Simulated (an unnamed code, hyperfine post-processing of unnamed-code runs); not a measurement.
# A contact shift by hand: 23Na in NaNiO2

A spin-polarised calculation (DFT, PBEsol+U, plane-wave PAW, default files (PAW set soft_2), collinear spin, scalar-relativistic; the unnamed code) with all Ni moments parallel (S = 0.5 each) puts a spin density ρ↑ − ρ↓ of 0.09743 e/Å³, counted along the moments, at one Na nucleus (12 Ni through links of 88 to 94° (12) and 165 to 168° (6)). Take g = 2, spin-only moments and Θ = 0 K (a pure Curie law); γ/2π of 23Na is 11.2688 MHz/T.

**Task.** Find the contact field, the hyperfine constant and the contact shift at 298 K and 400 K, supposing that the crystal is a paramagnet with these local moments at both.

1. A spin density ρ_s carries a moment density μB ρ_s, and the contact field is B_c = (2μ₀/3) μB ρ_s. For 1 e/Å³ that is 7.769 T, so B_c = 0.7569 T.

2. With H = A S·I summed over the ions, A = γB_c/(2πS) = 11.2688 × 0.7569 / 0.5 = 17.1 MHz.

3. In a field B0 the paramagnet reaches only a fraction of saturation, M/M_sat = g μB (S + 1) B0 / [3 k_B (T − Θ)]. At 298 K this is 2.2541e-03 per tesla, or 2.64 % at 11.7 T.

4. The shift is that fraction of B_c over B0, so B0 drops out: δ = 0.7569 × 2.2541e-03 × 10⁶ = 1710 ppm at 298 K.

5. At 400 K it scales by (298 − Θ)/(400 − Θ) = 0.745, to 1270 ppm.

6. The sign says that the spin at the nucleus is parallel to the Ni moments, as where half-filled orbitals delocalise onto the site. Over this level and the 2 others of the session's ladder with the same moment and an open gap (any hybrids aside), the field runs from 0.649 to 0.791 T. Spin flips in this cell gave a rough Θ of 49 K, not relied on, which would scale the first shift by 1.20. Orbital and pseudocontact parts are not included.

Measured cost: 20 s on 4 threads of Arm Neoverse V2, shared host (unnamed code, SCF and fields at the nuclei, PBEsol+U, spin-polarised, NaNiO2, 8 atoms, k-mesh 5×8×4, cutoff 420 eV).

[Hosts, paths, dates, database ids (printed as entryN), source tags and the programs' standing remarks are cut or masked in the printed files.]
